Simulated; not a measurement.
# A convergence test on HfS2 (P-3m1): wavefunction cutoff

Wanted: the cheapest wavefunction cutoff that holds the PBE gap of HfS2 (P-3m1).

Program: an electronic-structure code. Level of theory: DFT, PBE, plane waves, PAW; PAW set soft_1. Results are calculated unless marked as measured.

## 1. Set-up

Symmetry: P-3m1, No. 164, trigonal system. Conventional cell: a = 3.635 Å, b = 3.635 Å, c = 5.850 Å, α = 90.00°, β = 90.00°, γ = 120.00°. Hf has 6 S at 2.55 Å nearest. Nearest to S lie 3 Hf at 2.55 Å. Farther neighbours and most contacts between anions are not listed.

Geometry: measured lattice cell, ions relaxed with PBE; the structure entry is the Materials Project's. The runs that relaxed it are not among those shown. Spin-orbit coupling is left out unless a step names it.

## 2. Wavefunction cutoff: 190 eV

input.yaml reads:

```yaml
crystal:
  lattice:
    - [3.635, 0.0, 0.0]
    - [-1.8175, 3.148002, 0.0]
    - [0.0, 0.0, 5.85]
  atoms:
    - { symbol: Hf, position: [0.0, 0.0, 0.0] }
    - { symbol: S, position: [0.6666666667, 0.3333333333, 0.753059903] }
    - { symbol: S, position: [0.3333333333, 0.6666666667, 0.246940097] }
kpoints:
  mp_grid: { grid: [12, 12, 4] }
  band_path:
    path:
      - [0.0, 0.0, 0.0]
      - [0.50000002, -3.0e-08, 0.0]
      - [0.33333335, 0.33333329, 0.0]
      - [0.0, 0.0, 0.5]
      - [0.50000002, -3.0e-08, 0.5]
      - [0.33333335, 0.33333329, 0.5]
      - [0.033333335, 0.033333329, 0.0]
      - [0.0, 0.25, 0.25]
    npoints: 1
hamiltonian:
  xc: pbe
  pseudopotentials: { kind: paw, paw: { folder: soft_1 } }
scf:
  occupations: { method: fermi_dirac, width: 0.02 }
  n_extra_bands: 5
  max_iter: 80
output:
  eigenvalues: true
basis:
  ecutwfc: 190.0
```

The run is started by

```bash
$ dft run input.yaml --threads 3 --pin off --max-ram 92160MiB --backend cuda --events-out ev --progress --plain --runs-dir out --devices 1 --max-vram 13GiB
```

Numbers of over 12 decimals in the logs are rounded to 6 here.

Log:

```text
Warning: basis.ecutwfc = 190 eV is below the records' recommended 420 eV, and the density's cutoff is lower with it unless basis.ecutrho_ratio is high enough to keep the records' density cutoff: compare with a run at a higher cutoff
Warning: basis.ecutrho_ratio 4 (ecutrho = 760 eV, dense FFT grid 18×18×27): the grid does not resolve the core-correction charge of Hf (measure 0.12 e/Å^2.5); warned from 0.08. The energy and each atom's force then go with where the atoms sit on the grid: [figures from the program's tests cut] If this deck is also warned that a cutoff or its ratio is below what is recommended, mend that before anything below. First try basis.xc_grid, which is 1 on this run (the dense grid itself), where it is not refused (2, then 3). Above 1 the core-correction charge is laid on the exchange–correlation grid, and this warning is never given, whether or not the level is enough: [rest of the remark cut]
scf.n_extra_bands = 5 over 19 filled bands (N_el = 38.0): the run solves 24 bands
GPUs: using 1 of 1 available (devices: 1).
Engine: dft, x86_64-unknown-linux-gnu
Pseudopotentials: kind: paw
Pseudopotential: Hf, paw, valence charge 26, recommended cutoff 420 eV (normal), soft_1/Hf.paw
Pseudopotential: S, paw, valence charge 6, recommended cutoff 420 eV (normal), soft_1/S.paw
Functional definition: PBE
  parameter kappa = 0.804
  parameter beta = 0.066725
  exchange = pbe_x(kappa = kappa, mu = beta*pi^2/3)
  correlation = pbe_c(beta = beta)
device memory: the entry about to start is reckoned to put 1.7 GiB on a device that reports 38.5 GiB free (of which the cap on the GPU budget leaves the run 13.0 GiB)
GPU FFT provider: cuFFT
GPU libraries: cuBLAS 13.8.2, cuFFT 12.4.0, cuSOLVER 12.3.4
Crystal: 3 atoms, lattice volume = 66.941 Å³
Basis set: ecut = 190 eV, 391 PW (Γ)
Bands: 24, of which v1, the nominal top of the filled ones, is band 19 counted from 1 (18 counted from 0)
Symmetry: 12 space group operations
Space group: P-3m1 (ITA 164), of the structure as read, at distance tolerance 4.1e-5 Å
k-points: 69 of 576
Non-local potential: Hf, projectors of the file, l = 0: 3, l = 1: 2, l = 2: 2, l = 3: 3
Non-local potential: S, projectors of the file, l = 0: 2, l = 1: 2, l = 2: 1
PAW form: soft (Blöchl's): semilocal exchange-correlation on the pseudo side does not see the compensation charge
PAW one-centre angular grid: Hf, 590 points (default); XC on 64 Gauss nodes
PAW one-centre angular grid: S, 110 points (default); XC on 64 Gauss nodes
Initial density: superposition of atomic densities (chi_scale 0.1, normalization cell, long waves kept (reshape's long-wave potential 0.07 eV rms))
Initial wavefunctions: pseudopotential atomic-orbital guess
GPU buffer pool allocated for 8748 grid points (all kernels)
GPU transforms: local potential and band sums: pruned to the plane-wave sphere, on 18×18×27
Functional: x = pbe(κ = 0.804, μ = 0.219515), c = pbe(β = 0.066725)
SCF iter   1: F=—  HF=-17525.814569 eV  |F-HF|=—  |Δ(HF+E_count)|=         —  Δρ=5.89e-2  dr2=5.24e0  ethr=3.10e-3  ⟨swp⟩=6.0  Hψ=7425  notcnv=0
preconditioner: auto → Resta (q_TF=auto, 2.483 Å⁻¹)  ε∞=4.7  [insulator: Δε(μ)=0.528 eV  Ē_g=12.993 eV  σ=0.020 eV  W_gap=1.00  n_scr=22 (ndim 8)  ℏωp=24.9 eV  f_vac=0.025  D(μ)=0.00/eV (n_scr^D=0)  ε∞_Penn≈4.7]
SCF iter   2: F=—  HF=-17523.952210 eV  |F-HF|=—  |Δ(HF+E_count)|=    1.86e0  Δρ=2.53e-2  dr2=6.13e-1  ethr=3.10e-3  ⟨swp⟩=3.4  Hψ=3581  notcnv=0  defer=23
SCF iter   3: F=—  HF=-17523.575298 eV  |F-HF|=—  |Δ(HF+E_count)|=   3.77e-1  Δρ=8.94e-3  dr2=7.73e-2  ethr=1.61e-3  ⟨swp⟩=2.0  Hψ=3267  notcnv=0  defer=23
SCF iter   4: F=—  HF=-17523.563767 eV  |F-HF|=—  |Δ(HF+E_count)|=   1.15e-2  Δρ=2.86e-3  dr2=6.49e-3  ethr=2.03e-4  ⟨swp⟩=2.1  Hψ=2357  notcnv=0  defer=23
SCF iter   5: F=—  HF=-17523.565534 eV  |F-HF|=—  |Δ(HF+E_count)|=   1.77e-3  Δρ=7.79e-4  dr2=5.61e-4  ethr=1.71e-5  ⟨swp⟩=2.1  Hψ=2944  notcnv=0  defer=23
SCF iter   6: F=—  HF=-17523.566131 eV  |F-HF|=—  |Δ(HF+E_count)|=   5.97e-4  Δρ=1.52e-4  dr2=3.19e-5  ethr=1.48e-6  ⟨swp⟩=2.0  Hψ=2444  notcnv=0  defer=23
SCF iter   7: F=—  HF=-17523.566327 eV  |F-HF|=—  |Δ(HF+E_count)|=   1.96e-4  Δρ=3.90e-5  dr2=1.62e-6  ethr=8.39e-8  ⟨swp⟩=2.0  Hψ=2139  notcnv=0  defer=23
SCF iter   8: F=-17523.566331 eV  HF=-17523.566331 eV  |F-HF|=1.37e-7  |Δ(HF+E_count)|=   3.52e-6  Δρ=8.88e-6  dr2=6.64e-8  ethr=2.63e-10  ⟨swp⟩=4.2  Hψ=5140  notcnv=0
SCF 1 converged in 8 iterations: F = -17523.566331 eV  dr2 = 6.64e-8
[...]
device memory: the entry about to start is reckoned to put 0.7 GiB on a device that reports 46.9 GiB free (of which the cap on the GPU budget leaves the run 13.0 GiB)
NSCF: frozen V_eff on 8 k-points
SCF converged after 8 iterations
Free energy (F): -17523.566331 eV
Harris-Foulkes:  -17523.566331 eV  (|F-HF|=1.37e-7)
Internal energy: -17523.566331 eV  (E = F + TS)
E sigma→0 (E₀):  -17523.566331 eV
Fermi energy:    9.027947 eV
--- Per-component energies (eV) ---
  E_band       = -328.380077
  E_kinetic    = 630.799467
  E_local      = -9399.248578  (includes V_loc(G=0)·N_el)
  E_nonlocal   = 180.218402
  E_hartree    = 4446.939283
  E_xc         = -446.048709
  E_vxc        = -422.499022  (∫ρ·V_xc dr)
  E_paw        = -8971.800100  (= ΣΔE_a)
  E_vpaw       = -211.541270  (= ΣTr[D̂ρ^β])
  E_aug_tail   = 0.000049  (compensation charges beyond the density's cutoff)
  E_ewald      = -3964.426145
  E_smearing   = -0.000000  (= −TS)
  E_closure    = -0.000000  (closes the sum)
  Σ components = -17523.566331   (vs F -17523.566331, Δ=0.00e0)
--- Band table (eV; the first three rows and the last of 69) ---
  k-point 0: bands = [... 15 lower, 5.6223, 8.3957, 8.3957, 8.5497, 10.3384, 10.3384, 10.9913, 13.7679, ... 1 higher]
  k-point 1: bands = [... 15 lower, 5.6472, 7.6519, 8.3209, 8.3209, 10.3276, 10.3276, 11.1944, 13.9842, ... 1 higher]
  k-point 2: bands = [... 15 lower, 5.7027, 6.6683, 8.2587, 8.2587, 10.3927, 10.3927, 11.2821, 14.2661, ... 1 higher]
  k-point 68: bands = [... 15 lower, 4.7193, 6.1848, 6.6381, 6.6381, 11.1504, 11.6734, 11.6734, 14.6352, ... 1 higher]
```

Elapsed: 11 s, on 1 × NVIDIA H100 80GB HBM3 (shared by 6 runs) with 3 threads of AMD EPYC 7R13 (Zen 3), shared host; peak memory 0.89 GiB; 13 s of CPU time.

This step gave:

| Property | Result |
| --- | --- |
| gap | 0.9401 eV |
| valence top at | k = (0.033, 0.033, 0.000) |
| conduction bottom at | L |
| least direct gap | 1.789 eV |

The gap is indirect, with the least direct gap 0.85 eV higher.

## 3. Wavefunction cutoff: 290 eV

input.yaml, as its differences from that of step 2:

```diff
@@ -26,3 +26,3 @@
 scf:
-  occupations: { method: fermi_dirac, width: 0.02 }
+  occupations: { method: fixed }
   n_extra_bands: 5
@@ -31,3 +31,7 @@
   eigenvalues: true
+  write_density: true
+  write_potential: true
+  elf: true
+  volumetric_format: npy
 basis:
-  ecutwfc: 190.0
+  ecutwfc: 290.0
```

Log:

```text
[...]
GPUs: using 1 of 1 available (devices: 1).
[...]
GPU FFT provider: cuFFT
GPU libraries: cuBLAS 13.8.2, cuFFT 12.4.0, cuSOLVER 12.3.4
Crystal: 3 atoms, lattice volume = 66.941 Å³
Basis set: ecut = 290 eV, 725 PW (Γ)
Bands: 24, of which v1, the nominal top of the filled ones, is band 19 counted from 1 (18 counted from 0)
[... 1 set-up line as in the run before ...]
[...]
k-points: 69 of 576
[...]
--- Band table (eV; the first three rows and the last of 69) ---
  k-point 0: bands = [... 15 lower, 5.6770, 8.4158, 8.4158, 8.5636, 10.4278, 10.4278, 11.0553, 13.8191, ... 1 higher]
  k-point 1: bands = [... 15 lower, 5.6987, 7.6636, 8.3389, 8.3389, 10.4042, 10.4042, 11.2359, 14.0362, ... 1 higher]
  k-point 2: bands = [... 15 lower, 5.7213, 6.6597, 8.2665, 8.2665, 10.3799, 10.3799, 11.3100, 14.2773, ... 1 higher]
  k-point 68: bands = [... 15 lower, 4.7542, 6.2444, 6.6740, 6.6740, 11.2311, 11.7848, 11.7848, 14.7174, ... 1 higher]
[key lines of the parts left out:]
SCF converged after 9 iterations
Free energy (F): -17530.797981 eV
Fermi energy:    8.566717 eV
```

Elapsed: 14 s, on 1 × NVIDIA H100 80GB HBM3 (shared by 6 runs) with 3 threads; peak memory 0.9 GiB.

Numbers from this step:

```yaml
gap: 0.9618 eV
valence_top_at: k = (0.033, 0.033, 0.000)
conduction_bottom_at: L
least_direct_gap: 1.864 eV
```

The gap is 0.962 eV, +0.022 eV from the run before at this level.

## 4. Wavefunction cutoff: 420 eV (the default)

input.yaml, the sections that differ from step 3:

```yaml
kpoints:
  mp_grid: { grid: [12, 12, 4] }
  band_path:
    path:
      - [[0.0, 0.0, 0.0], [0.50000002, -3.0e-08, 0.0], [0.33333335, 0.33333329, 0.0], [0.0, 0.0, 0.0], [0.0, 0.0, 0.5], [0.50000002, -3.0e-08, 0.5], [0.33333335, 0.33333329, 0.5], [0.0, 0.0, 0.5]]
      - [[0.50000002, -3.0e-08, 0.5], [0.50000002, -3.0e-08, 0.0]]
      - [[0.33333335, 0.33333329, 0.5], [0.33333335, 0.33333329, 0.0]]
    npoints: 10
scf:
  occupations: { method: fermi_dirac, width: 0.02 }
  n_extra_bands: 5
# crystal, hamiltonian, output: as in step 3
# basis: removed
```

Log:

```text
[...]
GPUs: using 1 of 1 available (devices: 1).
[...]
GPU FFT provider: cuFFT
GPU libraries: cuBLAS 13.8.2, cuFFT 12.4.0, cuSOLVER 12.3.4
Crystal: 3 atoms, lattice volume = 66.941 Å³
Basis set: ecut = 420 eV, 1315 PW (Γ)
Bands: 24, of which v1, the nominal top of the filled ones, is band 19 counted from 1 (18 counted from 0)
[... 1 set-up line as in the run before ...]
[...]
k-points: 69 of 576
[...]
--- Band table (eV; the first three rows and the last of 69) ---
  k-point 0: bands = [... 15 lower, 5.6892, 8.3990, 8.3990, 8.5473, 10.4455, 10.4455, 11.0681, 13.8287, ... 1 higher]
  k-point 1: bands = [... 15 lower, 5.7110, 7.6536, 8.3256, 8.3256, 10.4222, 10.4222, 11.2494, 14.0474, ... 1 higher]
  k-point 2: bands = [... 15 lower, 5.7335, 6.6513, 8.2539, 8.2539, 10.3985, 10.3985, 11.3233, 14.2897, ... 1 higher]
  k-point 68: bands = [... 15 lower, 4.7657, 6.2543, 6.6812, 6.6812, 11.2455, 11.7954, 11.7954, 14.7209, ... 1 higher]
[key lines of the parts left out:]
SCF converged after 9 iterations
Free energy (F): -17531.011868 eV
Fermi energy:    9.055420 eV
```

The job ended after 6.4 s (1 × NVIDIA H100 80GB HBM3 (shared by 6 runs) with 3 threads; peak memory 0.93 GiB).

This step gave:

| Item | Value |
| --- | --- |
| gap | 0.9891 eV |
| valence top at | k = (0.033, 0.033, 0.000) |
| conduction bottom at | L |
| least direct gap | 1.881 eV |

The gap is 0.989 eV, +0.027 eV from the run before at this level.

## 5. Wavefunction cutoff: 630 eV

input.yaml, the sections that differ from step 4:

```yaml
kpoints:
  mp_grid: { grid: [12, 12, 4] }
  band_path:
    path:
      - [0.0, 0.0, 0.0]
      - [0.50000002, -3.0e-08, 0.0]
      - [0.33333335, 0.33333329, 0.0]
      - [0.0, 0.0, 0.5]
      - [0.50000002, -3.0e-08, 0.5]
      - [0.33333335, 0.33333329, 0.5]
      - [0.033333335, 0.033333329, 0.0]
      - [0.0, 0.25, 0.25]
    npoints: 1
scf:
  occupations: { method: fixed }
  n_extra_bands: 5
  max_iter: 80
output:
  eigenvalues: true
basis:
  ecutwfc: 630.0
# crystal, hamiltonian: as in step 4
```

Log:

```text
[...]
GPUs: using 1 of 1 available (devices: 1).
[...]
GPU FFT provider: cuFFT
GPU libraries: cuBLAS 13.8.2, cuFFT 12.4.0, cuSOLVER 12.3.4
Crystal: 3 atoms, lattice volume = 66.941 Å³
Basis set: ecut = 630 eV, 2381 PW (Γ)
Bands: 24, of which v1, the nominal top of the filled ones, is band 19 counted from 1 (18 counted from 0)
[... 1 set-up line as in the run before ...]
[...]
k-points: 69 of 576
[...]
--- Band table (eV; the first three rows and the last of 69) ---
  k-point 0: bands = [... 15 lower, 5.6891, 8.3986, 8.3986, 8.5468, 10.4454, 10.4454, 11.0679, 13.8284, ... 1 higher]
  k-point 1: bands = [... 15 lower, 5.7109, 7.6532, 8.3251, 8.3251, 10.4221, 10.4221, 11.2491, 14.0470, ... 1 higher]
  k-point 2: bands = [... 15 lower, 5.7335, 6.6508, 8.2533, 8.2533, 10.3984, 10.3984, 11.3230, 14.2893, ... 1 higher]
  k-point 68: bands = [... 15 lower, 4.7654, 6.2540, 6.6810, 6.6810, 11.2453, 11.7953, 11.7953, 14.7204, ... 1 higher]
[key lines of the parts left out:]
SCF converged after 9 iterations
Free energy (F): -17531.014259 eV
Fermi energy:    8.552338 eV
```

The job ended after 12 s (1 × NVIDIA H100 80GB HBM3 (shared by 6 runs) with 3 threads; peak memory 0.91 GiB; 6.8 s of CPU time).

This step gave:

```yaml
gap: 0.9894 eV
valence_top_at: k = (0.033, 0.033, 0.000)
conduction_bottom_at: L
least_direct_gap: 1.881 eV
```

The gap is 0.989 eV, as in the run before at this level.

## 6. The series

Differences are against the last row; a negative gap means that bands overlap, and a run with a band path holds that path's time. Times are wall times on 1 × NVIDIA H100 80GB HBM3 (shared by 6 runs) with 3 threads of AMD EPYC 7R13 (Zen 3), shared host, good to a factor of about two.

```
wavefunction cutoff  gap (eV)  direct gap (eV)  gap error (eV)  energy error (meV/atom)  irreducible k   time
             190 eV     0.940            1.789          −0.049                  +2482.6             69   11 s
             290 eV     0.962            1.864          −0.028                    +72.1             69   14 s
             420 eV     0.989            1.881         −0.0003                     +0.8             69  6.4 s
             630 eV     0.989            1.881          +0.000                     +0.0             69   12 s
```

## 7. Results

```
190 eV : 0.940 eV
290 eV : 0.962 eV
420 eV : 0.989 eV
630 eV : 0.989 eV
```

The gap holds to 0.02 eV from 420 eV on. At 190 eV the gap is off by −0.049 eV and the energy by +2483 meV/atom.

[Paths, hosts, dates, memory and timing lines, banners, echoed tables and standing remarks are left out of the program output.]

[Logs are printed without paths, hosts, clocks, repeated set-up lines and the standing remarks that a program may print on its own settings, such as how far it seeks lower states.]

[Runs of the session that timed out or met a known fault of the program may be left out.]

[Cells called generated may have been cut or substituted from an entry of the Crystallography Open Database or the Materials Project.]

[Hosts, paths, dates, database ids (printed as entryN), source tags and the programs' standing remarks are cut or masked in the printed files.]
